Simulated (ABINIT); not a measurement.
## PbSe (Clausthalite): a self-consistent loop beyond G0W0, cycle by cycle

How far does self-consistency move the gap of PbSe (Clausthalite)?

Calculated with ABINIT 10.8.3; PBE and many-body steps on it, plane waves.

### Step 1. The structure

Symmetry: Fm-3m, No. 225, cubic system. The conventional cell has a = 6.121 Å, b = 6.121 Å, c = 6.121 Å, α = 90.00°, β = 90.00°, γ = 90.00°. Nearest to Pb lie 6 Se at 3.06 Å. Se has 6 Pb at 3.06 Å nearest. Farther neighbours and most contacts between anions are not listed.

The cell and positions come from the Crystallography Open Database and are kept as given unless a step says otherwise. Spin-orbit coupling is left out unless a step names it.

### Step 2. Empty states on the mesh, 4×4×4 mesh, 254 bands

This step: ABINIT 10.8.3; DFT, PBE, plane waves, norm-conserving pseudopotentials.

The sums over transitions need many empty states on a uniform mesh; this step solves for them.

Contents of run.abi:

```
acell 3*1.0 Angstrom
rprim 
  -0.000000000000 3.060650000000 3.060650000000
  3.060650000000 0.000000000000 3.060650000000
  3.060650000000 3.060650000000 -0.000000000000
ntypat 2
znucl 82 34
natom 2
typat 1 2
xred 
  0.000000000000 0.000000000000 0.000000000000
  0.500000000000 0.500000000000 0.500000000000
pp_dirpath "pseudos"
pseudos "Pb.upf, Se.upf"
ecut 48
ngkpt 4 4 4
nshiftk 1
shiftk 0 0 0
kptopt 1
chksymbreak 0
iscf -2
irdden 1
istwfk *1
nband 254
nbdbuf 22
tolwfr 1e-09
nstep 60
prtvol 0
indata_prefix "in"
outdata_prefix "out"
tmpdata_prefix "tmp"
```

Command:

```sh
$ OMP_NUM_THREADS=1 mpirun -n 8 abinit run.abi > log
```

Numbers of over 12 decimals in the logs are rounded to 6 here.

Log:

```text
.Version 10.8.3 of ABINIT. v10.8.2 released Aug 2026.

 Symmetries : space group Fm -3 m (#225); Bravais cF (face-center cubic)
[... echo of the input left out ...]
== DATASET  1 ==================================================================
-   mpi_nproc: 8, omp_nthreads: 1 (-1 if OMP is not activated)

--- !DatasetInfo
iteration_state: {dtset: 1, }
dimensions: {natom: 2, nkpt: 8, mband: 254, nsppol: 1, nspinor: 1, nspden: 1, mpw: 6183, }
cutoff_energies: {ecut:  48.0, pawecutdg:  -1.0, }
[...]
5.03528    5.09057    5.09057    5.09057    5.09698    5.09698    5.09698    5.15482
   5.15487    5.15496    5.17456    5.17541    5.18012    5.18025    5.18100    5.18204
   5.18304    5.18420    5.18567    5.18693    5.18819    5.19703
 prteigrs : prtvol=0 or 1, do not print more k-points.

== END DATASET(S) ==============================================================
================================================================================

 -outvars: echo values of variables after computation  --------
            nband         254
             nkpt           8
          spgroup         225
 [... the other variables as echoed above ...]

 Calculation completed.
```

Wall time 2.6 min (8 MPI ranks of Intel Xeon Platinum 8259CL at 2.50GHz (Skylake/Cascade Lake), shared host); peak memory 1 GiB.

This step gave:

```yaml
gap: 0.2961 eV
k_of_the_valence_top: 0.5, 0, 0
k_of_the_conduction_bottom: 0.5, 0, 0
least_direct_gap: 0.2961 eV
k_points_computed: 8
lowest_point_of_the_top_converged_band_above_the_valence_top: 124.6499 eV
```

On this mesh the gap is 0.296 eV.

The density comes from a self-consistent run that is not shown.

### Step 3. Screening, 4×4×4 mesh, 232 bands, screening to 195.9 eV

The RPA dielectric matrix is built and inverted for each q.

This step: RPA screening on PBE, plane waves, norm-conserving pseudopotentials.

Changes to run.abi since step 2:

```diff
@@ -20,10 +20,11 @@
 chksymbreak 0
-iscf -2
-irdden 1
 istwfk *1
-nband 254
-nbdbuf 22
-tolwfr 1e-09
-nstep 60
-prtvol 0
+occopt 1
+irdwfk 1
+optdriver 3
+nband 232
+ecuteps 7.2
+inclvkb 2
+awtr 1
+symchi 1
 indata_prefix "in"
```

Log:

```text
.Version 10.8.3 of ABINIT. v10.8.2 released Aug 2026.

 Symmetries : space group Fm -3 m (#225); Bravais cF (face-center cubic)
[... echo of the input left out ...]
== DATASET  1 ==================================================================
-   mpi_nproc: 8, omp_nthreads: 1 (-1 if OMP is not activated)

--- !DatasetInfo
iteration_state: {dtset: 1, }
dimensions: {natom: 2, nkpt: 8, mband: 232, nsppol: 1, nspinor: 1, nspden: 1, mpw: 6183, }
cutoff_energies: {ecut:  48.0, pawecutdg:  -1.0, }
electrons: {nelect:   4.60000000E+01, charge:   0.00000000E+00, occopt:   1.00000000E+00, tsmear:   1.00000000E-02, }

 SCREENING: Calculation of the susceptibility and dielectric matrices

 Based on a program developped by R.W. Godby, V. Olevano, G. Onida, and L. Reining.
 Incorporated in ABINIT by V. Olevano, G.-M. Rignanese, and M. Torrent.
.Using double precision arithmetic ; gwpc =  8

[... cell and pseudopotentials left out ...]
--------------------------------------------------------------------------------

 ==== K-mesh for the wavefunctions ====
 Number of points in the irreducible wedge :     8
[... list of points left out ...]
 Together with 48 symmetry operations and time-reversal symmetry
 yields    64 points in the full Brillouin Zone.

 ==== Q-mesh for the screening function ====
 Number of points in the irreducible wedge :     8
[... list of points left out ...]
 Together with 48 symmetry operations and time-reversal symmetry
 yields    64 points in the full Brillouin Zone.

 setmesh: FFT mesh size selected  =    36x   36x   36
          total number of points  =        46656

 vcoul_init : cutoff-mode = AUXILIARY_FUNCTION
 q-points for optical limit:   1
     1)      0.000010    0.000020    0.000030

- screening: taking advantage of time-reversal symmetry
- Maximum band index for partially occupied states nbvw = 23
- Remaining bands to be divided among processors   nbcw = 209
- Number of bands treated by each node ~26

 Number of electrons calculated from density =   46.0000; Expected =   46.0000
 average of density, n =  0.118875
 r_s =    1.2617
 omega_plasma =   33.2584 [eV]

 calculating chi0 at frequencies [eV] :
  1    0.000000E+00    0.000000E+00
  2    0.000000E+00    3.325835E+01

--------------------------------------------------------------------------------
  q-point number  1        q = ( 0.000000, 0.000000, 0.000000) [r.l.u.]
--------------------------------------------------------------------------------
[... chi0 elements left out ...]
 For q-point:  0.000010 0.000020 0.000030
  dielectric constant = 107.2427
  dielectric constant without local fields = 117.0396

  Average fulfillment of the sum rule on Im[epsilon] for q-point    1 :     67.02  [%]
[... wings left out ...]
  q-point number  2        q = ( 0.250000, 0.000000, 0.000000) [r.l.u.]
--------------------------------------------------------------------------------
[... chi0 elements left out ...]
  Average fulfillment of the sum rule on Im[epsilon] for q-point    2 :     73.84  [%]

 [... 6 further q-points ...]
```

Run time: 4.3 min. Hardware: 8 MPI ranks; peak memory 3.7 GiB.

This step gave:

```
ε∞ with local fields, on this mesh, along the program's q direction : 107.2
the same without local fields                                       : 117.0
plasma frequency                                                    : 33.26 eV
plane waves in the screening matrix                                 : 339
```

Local fields lower ε∞ by 8 %. The value itself is an artefact of the mesh, where one narrow direct gap carries too much weight.

### Step 4. G0W0

The self-energy is evaluated for the states that the input lists, and the levels follow from it, in one-shot runs by the linearised quasiparticle equation.

This step: G0W0 on PBE, plane waves, norm-conserving pseudopotentials.

Changes to run.abi since step 3:

```diff
@@ -23,8 +23,17 @@
 irdwfk 1
-optdriver 3
+optdriver 4
 nband 232
+gwcalctyp 0
+ecutsigx 48
+symsigma 1
+nkptgw 2
+kptgw 
+  0.5000000000 0.0000000000 0.0000000000
+  0.0000000000 0.0000000000 0.0000000000
+bdgw 
+  21 26
+  21 26
 ecuteps 7.2
-inclvkb 2
-awtr 1
-symchi 1
+irdscr 1
+ppmodel 1
 indata_prefix "in"
```

Log:

```text
.Version 10.8.3 of ABINIT. v10.8.2 released Aug 2026.

 Symmetries : space group Fm -3 m (#225); Bravais cF (face-center cubic)
[... echo of the input left out ...]
== DATASET  1 ==================================================================
-   mpi_nproc: 8, omp_nthreads: 1 (-1 if OMP is not activated)

--- !DatasetInfo
iteration_state: {dtset: 1, }
dimensions: {natom: 2, nkpt: 8, mband: 232, nsppol: 1, nspinor: 1, nspden: 1, mpw: 6183, }
cutoff_energies: {ecut:  48.0, pawecutdg:  -1.0, }
electrons: {nelect:   4.60000000E+01, charge:   0.00000000E+00, occopt:   1.00000000E+00, tsmear:   1.00000000E-02, }

 SIGMA: Calculation of the GW corrections

 Based on a program developped by R.W. Godby, V. Olevano, G. Onida, and L. Reining.
 Incorporated in ABINIT by V. Olevano, G.-M. Rignanese, and M. Torrent.
.Using double precision arithmetic ; gwpc =  8

[... cell and pseudopotentials left out ...]
--------------------------------------------------------------------------------

 ==== K-mesh for the wavefunctions ====
 Number of points in the irreducible wedge :     8
[... list of points left out ...]
 Together with 48 symmetry operations and time-reversal symmetry
 yields    64 points in the full Brillouin Zone.

 ==== Q-mesh for screening function ====
 Number of points in the irreducible wedge :     8
[... list of points left out ...]
 Together with 48 symmetry operations and time-reversal symmetry
 yields    64 points in the full Brillouin Zone.

 vcoul_init : cutoff-mode = AUXILIARY_FUNCTION
 q-points for optical limit:   1
     1)      0.000010    0.000020    0.000030
 setmesh: FFT mesh size selected  =    54x   54x   54
          total number of points  =       157464

 Number of electrons calculated from density =   46.0000; Expected =   46.0000
 average of density, n =  0.118875
 r_s =    1.2617
 omega_plasma =   33.2584 [eV]

 === KS Band Gaps ===
  >>>> For spin  1
   Minimum direct gap =   0.2959 [eV], located at k-point      :   0.5000  0.0000  0.0000
   Fundamental gap    =   0.2959 [eV], Top of valence bands at :   0.5000  0.0000  0.0000
                                       Bottom of conduction at :   0.5000  0.0000  0.0000
 SIGMA fundamental parameters:
 PLASMON POLE MODEL  1
 number of plane-waves for SigmaX                 6183
 number of plane-waves for SigmaC and W            339
 number of plane-waves for wavefunctions          6183
 number of bands                                   232
 number of independent spin polarizations            1
 number of spinorial components                      1
 number of k-points in IBZ                           8
 number of q-points in IBZ                           8
 number of symmetry operations                      48
 number of k-points in BZ                           64
 number of q-points in BZ                           64
 number of frequencies for dSigma/dE                 9
 frequency step for dSigma/dE [eV]                0.25
 number of omega for Sigma on real axis              0
 max omega for Sigma on real axis  [eV]           0.00
 zcut for avoiding poles [eV]                     0.10

 EPSILON^-1 parameters (SCR file):
 dimension of the eps^-1 matrix on file            339
 dimension of the eps^-1 matrix used               339
 number of plane-waves for wavefunctions          6183
 number of bands                                   232
 number of q-points in IBZ                           8
 number of frequencies                               2
 number of real frequencies                          1
 number of imag frequencies                          1

 matrix elements of self-energy operator (all in [eV])

 Perturbative Calculation

--- !SelfEnergy_ee
iteration_state: {dtset: 1, }
kpoint     : [   0.500,    0.000,    0.000, ]
spin       : 1
KS_gap     :    0.296
QP_gap     :    0.393
Delta_QP_KS:    0.097
data: !SigmaeeData |
     Band     E0 <VxcDFT>   SigX SigC(E0)      Z dSigC/dE  Sig(E)    E-E0       E
       21   5.727 -13.877 -16.260   1.659   0.786  -0.272 -14.446  -0.569   5.157
       22   5.727 -13.877 -16.260   1.659   0.786  -0.272 -14.446  -0.569   5.157
       23   7.196 -14.437 -15.504   0.605   0.798  -0.254 -14.805  -0.368   6.828
       24   7.492 -10.428  -7.248  -3.513   0.812  -0.231 -10.698  -0.271   7.221
       25   8.899 -10.877  -7.330  -3.737   0.810  -0.234 -11.031  -0.153   8.745
       26   8.899 -10.877  -7.330  -3.737   0.810  -0.234 -11.031  -0.153   8.745

--- !SelfEnergy_ee
iteration_state: {dtset: 1, }
kpoint     : [   0.000,    0.000,    0.000, ]
spin       : 1
KS_gap     :    6.592
QP_gap     :    7.187
Delta_QP_KS:    0.595
data: !SigmaeeData |
     Band     E0 <VxcDFT>   SigX SigC(E0)      Z dSigC/dE  Sig(E)    E-E0       E
[...]
24  11.911 -12.072  -7.231  -4.826   0.793  -0.261 -12.060   0.012  11.923
       25  11.911 -12.072  -7.231  -4.826   0.793  -0.261 -12.060   0.012  11.923
       26  11.911 -12.072  -7.231  -4.826   0.793  -0.261 -12.060   0.012  11.923

== END DATASET(S) ==============================================================
================================================================================

 -outvars: echo values of variables after computation  --------
           etotal      0.0000000000E+00
            nband         232
             nkpt           8
          spgroup         225
 [... the other variables as echoed above ...]

 Calculation completed.
```

It took 37 s on 8 MPI ranks; peak memory 3.1 GiB; 4.9 min of CPU time.

This step gave:

| Item | Value |
| --- | --- |
| G0W0 gap on the points computed | 0.3930 eV |
| starting gap on the mesh | 0.2961 eV |
| k of the valence top | 0.5, 0, 0 |
| k of the conduction bottom | 0.5, 0, 0 |
| Z at the valence top | 0.798 |
| Z at the conduction bottom | 0.812 |
| least direct G0W0 gap on the computed points | 0.3930 eV |

The gap on the mesh goes from 0.30 eV to 0.39 eV, a correction of +0.10 eV.

### Step 5. evGW0, cycle 1

This step: evGW0 on PBE, plane waves, norm-conserving pseudopotentials.

Changes to run.abi since step 4:

```diff
@@ -25,12 +25,24 @@
 nband 232
-gwcalctyp 0
+gwcalctyp 10
 ecutsigx 48
 symsigma 1
-nkptgw 2
+nkptgw 8
 kptgw 
+  0.0000000000 0.0000000000 0.0000000000
+  0.2500000000 0.0000000000 0.0000000000
   0.5000000000 0.0000000000 0.0000000000
-  0.0000000000 0.0000000000 0.0000000000
+  0.2500000000 0.2500000000 0.0000000000
+  0.5000000000 0.2500000000 0.0000000000
+  -0.2500000000 0.2500000000 0.0000000000
+  0.5000000000 0.5000000000 0.0000000000
+  -0.2500000000 0.5000000000 0.2500000000
 bdgw 
-  21 26
-  21 26
+  20 36
+  20 36
+  20 36
+  20 36
+  20 36
+  20 36
+  20 36
+  20 36
 ecuteps 7.2
```

Log:

```text
.Version 10.8.3 of ABINIT. v10.8.2 released Aug 2026.

 Symmetries : space group Fm -3 m (#225); Bravais cF (face-center cubic)
[... echo of the input left out ...]
== DATASET  1 ==================================================================
-   mpi_nproc: 8, omp_nthreads: 1 (-1 if OMP is not activated)

--- !DatasetInfo
iteration_state: {dtset: 1, }
dimensions: {natom: 2, nkpt: 8, mband: 232, nsppol: 1, nspinor: 1, nspden: 1, mpw: 6183, }
cutoff_energies: {ecut:  48.0, pawecutdg:  -1.0, }
electrons: {nelect:   4.60000000E+01, charge:   0.00000000E+00, occopt:   1.00000000E+00, tsmear:   1.00000000E-02, }

 SIGMA: Calculation of the GW corrections

 Based on a program developped by R.W. Godby, V. Olevano, G. Onida, and L. Reining.
 Incorporated in ABINIT by V. Olevano, G.-M. Rignanese, and M. Torrent.
.Using double precision arithmetic ; gwpc =  8

[... cell and pseudopotentials left out ...]
--------------------------------------------------------------------------------

 ==== K-mesh for the wavefunctions ====
 Number of points in the irreducible wedge :     8
[... list of points left out ...]
 Together with 48 symmetry operations and time-reversal symmetry
 yields    64 points in the full Brillouin Zone.

 ==== Q-mesh for screening function ====
 Number of points in the irreducible wedge :     8
[... list of points left out ...]
 Together with 48 symmetry operations and time-reversal symmetry
 yields    64 points in the full Brillouin Zone.

 vcoul_init : cutoff-mode = AUXILIARY_FUNCTION
 q-points for optical limit:   1
     1)      0.000010    0.000020    0.000030
 setmesh: FFT mesh size selected  =    54x   54x   54
          total number of points  =       157464

 Number of electrons calculated from density =   46.0000; Expected =   46.0000
[...]
spin       : 1
KS_gap     :    6.935
QP_gap     :    7.294
Delta_QP_KS:    0.359
data: !SigmaeeData |
     Band     E_DFT   <VxcDFT>   E(N-1)  <Hhartree>   SigX  SigC[E(N-1)]    Z     dSigC/dE  Sig[E(N)]  DeltaE  E(N)_pert E(N)_diago
[...]
--- !SelfEnergy_ee
iteration_state: {dtset: 1, }
kpoint     : [  -0.250,    0.500,    0.250, ]
spin       : 1
KS_gap     :    2.688
QP_gap     :    3.029
Delta_QP_KS:    0.341
data: !SigmaeeData |
     Band     E_DFT   <VxcDFT>   E(N-1)  <Hhartree>   SigX  SigC[E(N-1)]    Z     dSigC/dE  Sig[E(N)]  DeltaE  E(N)_pert E(N)_diago
[...]
35    23.726    -9.509    23.726    33.234    -3.510    -6.634     0.721    -0.387    -9.967    -0.458    23.267    23.090
       36    24.778   -12.214    24.778    36.992    -5.279    -7.012     0.712    -0.404   -12.269    -0.055    24.723    24.700

 New Fermi energy :        2.552756E-01 Ha ,    6.946403E+00 eV

 === QP Band Gaps ===
  >>>> For spin  1
   Minimum direct gap =   0.4241 [eV], located at k-point      :   0.5000  0.0000  0.0000
   Fundamental gap    =   0.4241 [eV], Top of valence bands at :   0.5000  0.0000  0.0000
                                       Bottom of conduction at :   0.5000  0.0000  0.0000

 writing QP data on file : out_QPS

 Convergence of QP corrections
 >>>>> For spin  1 <<<<<
.  kptgw no:  1; Maximum DeltaE = ( -12.159   0.000) for band index:  4
.  kptgw no:  2; Maximum DeltaE = ( -12.269   0.007) for band index:  1
.  kptgw no:  3; Maximum DeltaE = (  -0.201  -0.001) for band index:  1
[...]
.  kptgw no:  7; Maximum DeltaE = (  -0.289  -0.002) for band index:  2
.  kptgw no:  8; Maximum DeltaE = (  -0.228   0.004) for band index:  2

== END DATASET(S) ==============================================================
================================================================================

 -outvars: echo values of variables after computation  --------
           etotal      0.0000000000E+00
            nband         232
             nkpt           8
          spgroup         225
 [... the other variables as echoed above ...]

 Calculation completed.
```

The job ended after 11 min (8 MPI ranks; peak memory 5.6 GiB; 88 min of CPU time).

Numbers from this step:

```yaml
quasiparticle_gap_on_the_mesh: 0.4240 eV
gap_of_the_density_functional_on_the_mesh: 0.2961 eV
k_of_the_valence_top: 0.5, 0, 0
k_of_the_conduction_bottom: 0.5, 0, 0
z_at_the_valence_top: 0.798
z_at_the_conduction_bottom: 0.812
least_direct_quasiparticle_gap_on_the_computed_points: 0.4240 eV
```

Against G0W0 in ABINIT (4×4×4 mesh, 232 bands, screening to 195.9 eV, Godby-Needs plasmon pole), the gap moves by +0.031 eV. This first cycle still uses the starting levels; it takes the full correction, at all points of the mesh, and its linearised value is 0.393 eV.

### Step 6. evGW0, cycle 2

The corrected levels of the last cycle go back in.

Changes to run.abi since step 5:

```diff
@@ -50,2 +50,3 @@
 ppmodel 1
+irdqps 1
 indata_prefix "in"
```

Log:

```text
.Version 10.8.3 of ABINIT. v10.8.2 released Aug 2026.

 Symmetries : space group Fm -3 m (#225); Bravais cF (face-center cubic)
[... echo of the input left out ...]
== DATASET  1 ==================================================================
-   mpi_nproc: 8, omp_nthreads: 1 (-1 if OMP is not activated)

--- !DatasetInfo
iteration_state: {dtset: 1, }
dimensions: {natom: 2, nkpt: 8, mband: 232, nsppol: 1, nspinor: 1, nspden: 1, mpw: 6183, }
cutoff_energies: {ecut:  48.0, pawecutdg:  -1.0, }
[...]
.  kptgw no:  3; Maximum DeltaE = (   0.025   0.000) for band index: 17
[...]
.  kptgw no:  7; Maximum DeltaE = (   0.061  -0.002) for band index:  2
.  kptgw no:  8; Maximum DeltaE = (   0.034   0.001) for band index: 16

== END DATASET(S) ==============================================================
================================================================================

 -outvars: echo values of variables after computation  --------
           etotal      0.0000000000E+00
            nband         232
             nkpt           8
          spgroup         225
 [... the other variables as echoed above ...]

 Calculation completed.
```

The job ended after 11 min (8 MPI ranks; peak memory 5.6 GiB; 85 min of CPU time).

Numbers from this step:

* quasiparticle gap on the mesh: 0.4200 eV
* gap of the density functional on the mesh: 0.2961 eV
* k of the valence top: 0.5, 0, 0
* k of the conduction bottom: 0.5, 0, 0
* least direct quasiparticle gap on the computed points: 0.4200 eV

Against the cycle before, the gap moves by −0.004 eV.

(Continued in part 2 of 2.)

[Paths, hosts, dates, memory and timing lines, banners, echoed tables and standing remarks are left out of the program output.]

[Logs are printed without paths, hosts, clocks, repeated set-up lines and the standing remarks that a program may print on its own settings, such as how far it seeks lower states.]

[Runs of the session that timed out or met a known fault of the program may be left out.]

[Hosts, paths, dates, database ids (printed as entryN), source tags and the programs' standing remarks are cut or masked in the printed files.]

[G0W0 gaps are taken among the corrected bands and points alone; a level outside them can change the order at an edge.]

[Where the unnamed code stands beside ABINIT at settings called matched, ABINIT's density can come from a denser mesh and the files from another edition; pairs whose starting gaps differed by over 0.03 eV were left out, so agreement reads better than it is.]
